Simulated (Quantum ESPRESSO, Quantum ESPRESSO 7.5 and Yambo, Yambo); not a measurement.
## Quasiparticle gap of CdTe (F-43m) in Yambo

Aim: the G0W0 gap of CdTe (F-43m) on PBE, step by step.

Main program and level: Quantum ESPRESSO 7.5 and Yambo 5.3.0; PBE and many-body steps on it, plane waves.

**The experiments to reproduce.**

- Gap 1.48 ± 0.02 eV: direct optical gap from Tauc analysis, 1.5 h deposition; UV-vis diffuse reflectance; film (electrodeposited 1.5 h on FTO, Te-rich) (“Electrodeposition of CdTe Thin Films for Solar Energy Water Splitting”, 2020, pmc:7177234).

- Gap 1.592 eV: near-band-edge L1 bound-exciton energy extrapolated to 0 K (Varshni), slightly below the true gap; temperature-dependent photoluminescence; 0 K; bulk crystal (vertical Bridgman single crystal) (“Photoluminescence characteristics of Cd1-xMnxTe single crystals grown by the vertical Bridgman method”, 2012, pmc:3275455).

- Gap 1.32 ± 0.02 eV: direct optical gap from Tauc analysis, 2.5 h deposition; UV-vis diffuse reflectance; film (electrodeposited 2.5 h on FTO, nearly stoichiometric) (“Electrodeposition of CdTe Thin Films for Solar Energy Water Splitting”, 2020, pmc:7177234).

### 1. Starting point

Symmetry: F-43m, No. 216, cubic system. The conventional cell has a = 6.480 Å, b = 6.480 Å, c = 6.480 Å, α = 90.00°, β = 90.00°, γ = 90.00°. Nearest to Cd lie 4 Te at 2.81 Å. Nearest to Te lie 4 Cd at 2.81 Å. Farther neighbours and most contacts between anions are not listed.

Structure file:

```cif
data_structure
_symmetry_space_group_name_H-M 'P 1'
_symmetry_Int_Tables_number 1
_cell_length_a 4.5821
_cell_length_b 4.5821
_cell_length_c 4.5821
_cell_angle_alpha 60.000
_cell_angle_beta 60.000
_cell_angle_gamma 60.000
_cell_volume 68.02
loop_
_atom_site_label
_atom_site_type_symbol
_atom_site_fract_x
_atom_site_fract_y
_atom_site_fract_z
_atom_site_occupancy
Cd1 Cd 0.00000 0.00000 0.00000 1
Te2 Te 0.25000 0.25000 0.25000 1
```

The cell and positions come from the Crystallography Open Database and are kept as given unless a step says otherwise. Spin-orbit coupling is left out unless a step names it.

### 2. Ground state

This step: Quantum ESPRESSO 7.5; DFT, PBE, plane waves, norm-conserving pseudopotentials.

The ground-state density comes first.

pw.in reads:

```
&control
  calculation = 'scf'
  prefix = 'x'
  outdir = 'o'
  pseudo_dir = 'pseudo'
/
&system
  ibrav = 0
  nat = 2
  ntyp = 2
  ecutwfc = 94.0
  nbnd = 27
  force_symmorphic = .true.
/
&electrons
  conv_thr = 1e-10
  electron_maxstep = 80
  mixing_beta = 0.5
/
ATOMIC_SPECIES
  Cd 112.41 Cd.upf
  Te 127.6 Te.upf
CELL_PARAMETERS angstrom
  0.0000000000 3.2400000000 3.2400000000
  3.2400000000 0.0000000000 3.2400000000
  3.2400000000 3.2400000000 0.0000000000
ATOMIC_POSITIONS crystal
  Cd 0.0000000000 0.0000000000 0.0000000000
  Te 0.2500000000 0.2500000000 0.2500000000
K_POINTS automatic
  6 6 6 0 0 0
```

Launch:

```bash
> OMP_NUM_THREADS=1 mpirun -n 4 pw.x -nk 4 -in pw.in > pw.out
```

Log:

```text
Program PWSCF v.7.5 starts

     This program is part of the open-source Quantum ESPRESSO suite
     for quantum simulation of materials; please cite
         "P. Giannozzi et al., J. Phys.:Condens. Matter 21 395502 (2009);
         "P. Giannozzi et al., J. Phys.:Condens. Matter 29 465901 (2017);
         "P. Giannozzi et al., J. Chem. Phys. 152 154105 (2020);
     in publications or presentations arising from this work. More details at
     Message from routine setup:
     using ibrav=0 with symmetry is DISCOURAGED, use correct ibrav instead

     G-vector sticks info

     bravais-lattice index     =            0
     lattice parameter (alat)  =       8.6588  a.u.
     unit-cell volume          =     459.0517 (a.u.)^3
     number of atoms/cell      =            2
     number of atomic types    =            2
     number of electrons       =        44.00
     number of Kohn-Sham states=           27
     kinetic-energy cutoff     =      94.0000  Ry
     charge density cutoff     =     376.0000  Ry
     scf convergence threshold =      1.0E-10
     mixing beta               =       0.5000
     number of iterations used =            8  plain     mixing
     Exchange-correlation= PBE
                           (   1   4   3   4   0   0   0)

     celldm(1)=   8.658823  celldm(2)=   0.000000  celldm(3)=   0.000000
     celldm(4)=   0.000000  celldm(5)=   0.000000  celldm(6)=   0.000000

     crystal axes: (cart. coord. in units of alat)
               a(1) = (   0.000000   0.707107   0.707107 )
               a(2) = (   0.707107   0.000000   0.707107 )
               a(3) = (   0.707107   0.707107   0.000000 )

     reciprocal axes: (cart. coord. in units 2 pi/alat)
               b(1) = ( -0.707107  0.707107  0.707107 )
               b(2) = (  0.707107 -0.707107  0.707107 )
               b(3) = (  0.707107  0.707107 -0.707107 )
     Pseudo is Norm-conserving + core correction, Zval = 20.0
     Generated using ONCVPSP code by D. R. Hamann
     Using radial grid of 1368 points,  6 beta functions with:
     Pseudo is Norm-conserving + core correction, Zval = 24.0
     Generated using ONCVPSP code by D. R. Hamann
     Using radial grid of 1294 points,  8 beta functions with:
     Cd               20.00   112.41000     Cd( 1.00)
     Te               24.00   127.60000     Te( 1.00)

     24 Sym. Ops. (no inversion) found

   Cartesian axes

     site n.     atom                  positions (alat units)
         1        Cd     tau(   1) = (   0.0000000   0.0000000   0.0000000  )
         2        Te     tau(   2) = (   0.3535534   0.3535534   0.3535534  )

     number of k points=    16
                       cart. coord. in units 2pi/alat
        k(    1) = (   0.0000000   0.0000000   0.0000000), wk =   0.0092593
        k(    2) = (   0.1178511   0.1178511  -0.1178511), wk =   0.0740741
        k(    3) = (   0.2357023   0.2357023  -0.2357023), wk =   0.0740741
        k(    4) = (  -0.3535534  -0.3535534   0.3535534), wk =   0.0370370
        k(    5) = (   0.2357023   0.0000000  -0.0000000), wk =   0.0555556
        k(    6) = (   0.3535534   0.1178511  -0.1178511), wk =   0.2222222
        k(    7) = (  -0.2357023  -0.4714045   0.4714045), wk =   0.2222222
        k(    8) = (  -0.1178511  -0.3535534   0.3535534), wk =   0.2222222
        k(    9) = (   0.0000000  -0.2357023   0.2357023), wk =   0.1111111
        k(   10) = (   0.4714045   0.0000000  -0.0000000), wk =   0.0555556
     [... 4 further rows ...]
        k(   15) = (  -0.1178511  -0.3535534   0.5892557), wk =   0.2222222
        k(   16) = (  -0.7071068   0.2357023   0.0000000), wk =   0.1111111

     Dense  grid:    56833 G-vectors     FFT dimensions: (  54,  54,  54)

     Initial potential from superposition of free atoms

     starting charge      43.9996, renormalised to      44.0000
     Starting wfcs are   23 randomized atomic wfcs +    4 random wfcs

     per-process dynamical memory:    48.2 Mb

     Self-consistent Calculation

     iteration #  1     ecut=    94.00 Ry     beta= 0.50

     Threshold (ethr) on eigenvalues was too large:
     Diagonalizing with lowered threshold

     total energy              =    -911.71303440 Ry
     estimated scf accuracy    <       0.05445599 Ry

     iteration #  2     ecut=    94.00 Ry     beta= 0.50

     total energy              =    -911.72582198 Ry
     estimated scf accuracy    <       0.00649679 Ry

     iteration #  3     ecut=    94.00 Ry     beta= 0.50

     total energy              =    -911.72678033 Ry
     estimated scf accuracy    <       0.00078054 Ry

     iteration #  4     ecut=    94.00 Ry     beta= 0.50

     total energy              =    -911.72684356 Ry
     estimated scf accuracy    <       0.00003914 Ry

     iteration #  5     ecut=    94.00 Ry     beta= 0.50

     total energy              =    -911.72684964 Ry
     estimated scf accuracy    <       0.00000207 Ry

     iteration #  6     ecut=    94.00 Ry     beta= 0.50

     total energy              =    -911.72685028 Ry
     estimated scf accuracy    <       0.00000020 Ry

     iteration #  7     ecut=    94.00 Ry     beta= 0.50

     total energy              =    -911.72685033 Ry
     estimated scf accuracy    <       0.00000004 Ry

     iteration #  8     ecut=    94.00 Ry     beta= 0.50

     total energy              =    -911.72685034 Ry
     estimated scf accuracy    <          1.3E-09 Ry

     iteration #  9     ecut=    94.00 Ry     beta= 0.50

     End of self-consistent calculation

          k = 0.0000 0.0000 0.0000 (  7119 PWs)   bands (ev):

  -150.4559-100.4825-100.4825-100.4825 -93.9053 -54.9601 -54.9601 -54.9601
   -27.7572 -27.7572 -27.7572 -27.7493 -27.7493  -2.9059  -0.0114  -0.0114
    -0.0114   0.2489   0.2489   8.2696   8.2696   8.2696   9.0401  12.8896
    12.8896  12.8896  15.7323

          k = 0.1179 0.1179-0.1179 (  7099 PWs)   bands (ev):

  -150.4559-100.4825-100.4825-100.4825 -93.9053 -54.9601 -54.9601 -54.9601
   -27.7572 -27.7571 -27.7571 -27.7493 -27.7493  -2.8061   0.0073   0.0073
     0.0721   0.2477   0.2477   6.5355   8.0422   8.0422  10.1291  13.0047
    13.2280  13.2280  16.8030

          k = 0.2357 0.2357-0.2357 (  7072 PWs)   bands (ev):

  -150.4559-100.4825-100.4825-100.4825 -93.9053 -54.9602 -54.9601 -54.9601
   -27.7572 -27.7569 -27.7569 -27.7492 -27.7492  -2.6065   0.0395   0.0395
     0.2517   0.2517   0.3518   4.6935   7.6614   7.6614  10.2025  13.5145
    13.5145  14.5341  16.3414

          k =-0.3536-0.3536 0.3536 (  7120 PWs)   bands (ev):

     [... further k-points ...]

     highest occupied, lowest unoccupied level (ev):     8.2696    9.0401

!    total energy              =    -911.72685034 Ry
     estimated scf accuracy    <          4.7E-11 Ry

     The total energy is the sum of the following terms:
     one-electron contribution =    -703.52208015 Ry
     hartree contribution      =     340.89972353 Ry
     xc contribution           =    -120.80708531 Ry
     ewald contribution        =    -428.29740841 Ry

     convergence has been achieved in   9 iterations

     XML data file, charge density, pseudopotentials, collected wavefunctions

=------------------------------------------------------------------------------=
   JOB DONE.
=------------------------------------------------------------------------------=
```

Wall time 18 s (4 MPI ranks of Arm Neoverse V1, shared host); peak memory 0.4 GiB.

Numbers from this step:

| Quantity | Value |
| --- | --- |
| total energy | -12404.6757 eV |
| gap | 0.7705 eV |
| k of the valence top | 0, 0, 0 |
| k of the conduction bottom | 0, 0, 0 |
| least direct gap | 0.7705 eV |

The gap is direct, at Γ.

### 3. Bands along the symmetry lines

Levels along a band path, at the cheap level, show where the edges lie and whether the meshes to come will hold them.

pw.in reads:

```
&control
  calculation = 'bands'
  prefix = 'x'
  outdir = 'o'
  pseudo_dir = 'pseudo'
/
&system
  ibrav = 0
  nat = 2
  ntyp = 2
  ecutwfc = 94.0
  nbnd = 28
  force_symmorphic = .true.
/
&electrons
  conv_thr = 1e-9
  electron_maxstep = 80
  diago_full_acc = .true.
  diago_thr_init = 5e-6
/
ATOMIC_SPECIES
  Cd 112.41 Cd.upf
  Te 127.6 Te.upf
CELL_PARAMETERS angstrom
  0.0000000000 3.2400000000 3.2400000000
  3.2400000000 0.0000000000 3.2400000000
  3.2400000000 3.2400000000 0.0000000000
ATOMIC_POSITIONS crystal
  Cd 0.0000000000 0.0000000000 0.0000000000
  Te 0.2500000000 0.2500000000 0.2500000000
K_POINTS crystal
  50
  0.00000000 0.00000000 0.00000000 1
  -0.06250000 -0.06250000 0.00000000 1
  -0.12500000 -0.12500000 0.00000000 1
  -0.18750000 -0.18750000 0.00000000 1
  -0.25000000 -0.25000000 0.00000000 1
  -0.31250000 -0.31250000 0.00000000 1
  -0.37500000 -0.37500000 0.00000000 1
  -0.43750000 -0.43750000 0.00000000 1
  -0.50000000 -0.50000000 0.00000000 1
  -0.48437500 -0.48437500 0.03125000 1
  -0.46875000 -0.46875000 0.06250000 1
  -0.45312500 -0.45312500 0.09375000 1
  -0.43750000 -0.43750000 0.12500000 1
  -0.42187500 -0.42187500 0.15625000 1
  -0.40625000 -0.40625000 0.18750000 1
  -0.39062500 -0.39062500 0.21875000 1
  -0.37500000 -0.37500000 0.25000000 1
  -0.37500000 0.00000000 0.37500000 1
  -0.32812500 0.00000000 0.32812500 1
  -0.28125000 0.00000000 0.28125000 1
  -0.23437500 0.00000000 0.23437500 1
  -0.18750000 0.00000000 0.18750000 1
  -0.14062500 0.00000000 0.14062500 1
  -0.09375000 0.00000000 0.09375000 1
  -0.04687500 0.00000000 0.04687500 1
  0.00000000 0.00000000 0.00000000 1
  0.00000000 0.00000000 0.06250000 1
  0.00000000 0.00000000 0.12500000 1
  0.00000000 0.00000000 0.18750000 1
  0.00000000 0.00000000 0.25000000 1
  0.00000000 0.00000000 0.31250000 1
  0.00000000 0.00000000 0.37500000 1
  0.00000000 0.00000000 0.43750000 1
  0.00000000 0.00000000 0.50000000 1
  -0.06250000 -0.03125000 0.46875000 1
  -0.12500000 -0.06250000 0.43750000 1
  -0.18750000 -0.09375000 0.40625000 1
  -0.25000000 -0.12500000 0.37500000 1
  -0.31250000 -0.15625000 0.34375000 1
  -0.37500000 -0.18750000 0.31250000 1
  -0.43750000 -0.21875000 0.28125000 1
  -0.50000000 -0.25000000 0.25000000 1
  -0.50000000 -0.28125000 0.21875000 1
  -0.50000000 -0.31250000 0.18750000 1
  -0.50000000 -0.34375000 0.15625000 1
  -0.50000000 -0.37500000 0.12500000 1
  -0.50000000 -0.40625000 0.09375000 1
  -0.50000000 -0.43750000 0.06250000 1
  -0.50000000 -0.46875000 0.03125000 1
  -0.50000000 -0.50000000 0.00000000 1
```

Log:

```text
[banner, memory and clock lines left out]
Program PWSCF v.7.5 starts

     Atomic positions and unit cell read from directory:
     o/x.save/

     Message from routine setup:
     using ibrav=0 with symmetry is DISCOURAGED, use correct ibrav instead

     G-vector sticks info

     bravais-lattice index     =            0
     lattice parameter (alat)  =       8.6588  a.u.
     unit-cell volume          =     459.0517 (a.u.)^3
     number of atoms/cell      =            2
     number of atomic types    =            2
     number of electrons       =        44.00
     number of Kohn-Sham states=           28
     kinetic-energy cutoff     =      94.0000  Ry
     charge density cutoff     =     376.0000  Ry
     Exchange-correlation= PBE
                           (   1   4   3   4   0   0   0)

     celldm(1)=   8.658823  celldm(2)=   0.000000  celldm(3)=   0.000000
     celldm(4)=   0.000000  celldm(5)=   0.000000  celldm(6)=   0.000000

     crystal axes: (cart. coord. in units of alat)
               a(1) = (   0.000000   0.707107   0.707107 )
               a(2) = (   0.707107   0.000000   0.707107 )
               a(3) = (   0.707107   0.707107   0.000000 )

     reciprocal axes: (cart. coord. in units 2 pi/alat)
               b(1) = ( -0.707107  0.707107  0.707107 )
               b(2) = (  0.707107 -0.707107  0.707107 )
               b(3) = (  0.707107  0.707107 -0.707107 )
     Pseudo is Norm-conserving + core correction, Zval = 20.0
     Generated using ONCVPSP code by D. R. Hamann
     Using radial grid of 1368 points,  6 beta functions with:
     Pseudo is Norm-conserving + core correction, Zval = 24.0
     Generated using ONCVPSP code by D. R. Hamann
     Using radial grid of 1294 points,  8 beta functions with:
     Cd               20.00   112.41000     Cd( 1.00)
     Te               24.00   127.60000     Te( 1.00)

     24 Sym. Ops. (no inversion) found

   Cartesian axes

     site n.     atom                  positions (alat units)
         1        Cd     tau(   1) = (   0.0000000   0.0000000   0.0000000  )
         2        Te     tau(   2) = (   0.3535534   0.3535534   0.3535534  )

     number of k points=    50
                       cart. coord. in units 2pi/alat
        k(    1) = (   0.0000000   0.0000000   0.0000000), wk =   0.0400000
        k(    2) = (   0.0000000   0.0000000  -0.0883883), wk =   0.0400000
        k(    3) = (   0.0000000   0.0000000  -0.1767767), wk =   0.0400000
[...]
[... 38 further rows ...]
        k(   49) = (   0.0441942  -0.0000000  -0.7071068), wk =   0.0400000
        k(   50) = (   0.0000000   0.0000000  -0.7071068), wk =   0.0400000

     Dense  grid:    56833 G-vectors     FFT dimensions: (  54,  54,  54)

     The potential is recalculated from file :
     o/x.save/charge-density

     Starting wfcs are   23 randomized atomic wfcs +    5 random wfcs

     Band Structure Calculation

     End of band structure calculation

          k = 0.0000 0.0000 0.0000 (  7119 PWs)   bands (ev):

  -150.4559-100.4824-100.4824-100.4824 -93.9054 -54.9602 -54.9602 -54.9602
   -27.7572 -27.7572 -27.7572 -27.7493 -27.7493  -2.9059  -0.0114  -0.0114
    -0.0114   0.2488   0.2488   8.2696   8.2696   8.2696   9.0401  12.8896
    12.8896  12.8896  15.7323  17.7426

          k = 0.0000 0.0000-0.0884 (  7055 PWs)   bands (ev):

  -150.4559-100.4824-100.4824-100.4824 -93.9054 -54.9602 -54.9602 -54.9602
   -27.7572 -27.7570 -27.7570 -27.7493 -27.7492  -2.8857  -0.0057  -0.0057
[...]
13.0421  13.0421  16.0292  16.9638

          k = 0.0000 0.0000-0.1768 (  7075 PWs)   bands (ev):

  -150.4559-100.4824-100.4824-100.4824 -93.9054 -54.9602 -54.9602 -54.9602
[...]
13.4575  13.4575  15.9608  16.8536

          k =-0.0000 0.0000-0.2652 (  7055 PWs)   bands (ev):

[...]
k = 0.0000 0.0000-0.3536 (  7059 PWs)   bands (ev):

[...]
k = 0.0000-0.0000-0.4419 (  7059 PWs)   bands (ev):

[...]
k =-0.0000 0.0000-0.5303 (  7055 PWs)   bands (ev):

[...]
k = 0.0000-0.0000-0.6187 (  7071 PWs)   bands (ev):

[...]
k = 0.5303-0.0000-0.5303 (  7030 PWs)   bands (ev):

[...]
k = 0.0000 0.0000 0.0000 (  7119 PWs)   bands (ev):

[...]
k = 0.1326 0.0000-0.7071 (  7056 PWs)   bands (ev):

[...]
k = 0.0884-0.0000-0.7071 (  7054 PWs)   bands (ev):

[...]
k = 0.0442-0.0000-0.7071 (  7066 PWs)   bands (ev):

  -150.4559-100.4824-100.4824-100.4824 -93.9054 -54.9602 -54.9602 -54.9602
[...]
16.9418  17.2513  17.5044  19.2383

          k = 0.0000 0.0000-0.7071 (  7078 PWs)   bands (ev):

  -150.4559-100.4824-100.4824-100.4824 -93.9054 -54.9603 -54.9602 -54.9602
   -27.7578 -27.7566 -27.7566 -27.7494 -27.7490  -2.3880   0.1439   0.1529
     0.1529   0.2791   0.7400   3.9680   6.4086   6.4086  10.8859  10.9507
    17.0978  17.4167  17.4167  19.2021

     XML data file, pseudopotentials, collected wavefunctions
```

Wall time 13 s (4 MPI ranks); peak memory 0.31 GiB.

Numbers from this step:

| Property | Result |
| --- | --- |
| gap | 0.7705 eV |
| k of the valence top | 0, 0, 0 |
| k of the conduction bottom | 0, 0, 0 |
| least direct gap | 0.7705 eV |

The gap is 0.770 eV, as in the run before at this level.

The electronic bands at the labelled points (eV, zero at the top of the highest filled band):

```tsv
point	band 19	band 20	band 21	band 22	band 23	band 24	band 25	band 26
Γ	-8.02	0.00	0.00	0.00	0.77	4.62	4.62	4.62
halfway	-7.99	-2.66	-1.08	-1.08	2.95	3.34	6.49	6.49
X	-7.53	-4.30	-1.86	-1.86	2.62	2.68	8.83	9.15
halfway	-7.51	-4.27	-2.15	-1.78	2.72	3.25	8.10	8.50
U	-7.48	-4.20	-2.55	-1.54	2.91	4.53	7.36	7.48
jump to K	-7.48	-4.20	-2.55	-1.54	2.91	4.53	7.36	7.48
halfway	-7.96	-3.01	-1.49	-0.45	2.83	4.89	5.33	5.45
Γ	-8.02	0.00	0.00	0.00	0.77	4.62	4.62	4.62
halfway	-8.02	-2.72	-0.43	-0.43	1.99	5.17	5.17	5.37
L	-7.67	-4.42	-0.77	-0.77	1.82	5.21	5.21	7.07
halfway	-7.57	-4.23	-2.06	-1.26	3.24	4.61	5.99	7.21
W	-7.45	-4.18	-2.32	-2.19	4.26	4.69	5.57	6.32
halfway	-7.49	-4.24	-2.10	-2.04	3.32	3.32	7.47	7.56
X	-7.53	-4.30	-1.86	-1.86	2.62	2.68	8.83	9.15
```

The electronic bands as a text plot (rows in eV, shown from -8.0 to 6.8 only):

```
    6.5 |     ++            ++                 +         ++++
    5.8 |    +              ++++             ++      ++++ ++
    5.2 |  ++              ++++++++++      ++++++++++    +
    4.6 |++               +     ++++++++++++        ++++++++
    4.0 |  ++            +                              +++++
    3.4 |    +++++     ++   ++++                      ++     +
    2.8 |    +++++++++++++++    +                    +        +++
    2.2 |  ++                    ++++      +++++  +++
    1.5 | +                          +   ++     ++
    0.9 |+                            +++
    0.3 |
   -0.3 |****                   ***************
   -0.9 |    ***            **** **      **    *******
   -1.5 |  **   ***** ******    *  **               *****
   -2.2 |    *       ****   **** **        *          ***********
   -2.8 |     **         ***    *           *
   -3.4 |       **            **             **
   -4.0 |         ************                 **    ************
   -4.6 |                                        ****
   -5.2 |
   -5.8 |
   -6.5 |
   -7.1 |
   -7.7 |     *******************            ********************
         Γ           X  U|K            Γ         L        W     X
```

(Part 1 of 3 ends here.)

[Paths, hosts, dates, memory and timing lines, banners, echoed tables and standing remarks are left out of the program output.]

[Logs are printed without paths, hosts, clocks, repeated set-up lines and the standing remarks that a program may print on its own settings, such as how far it seeks lower states.]

[Runs of the session that timed out or met a known fault of the program may be left out.]

[Hosts, paths, dates, database ids (printed as entryN), source tags and the programs' standing remarks are cut or masked in the printed files.]
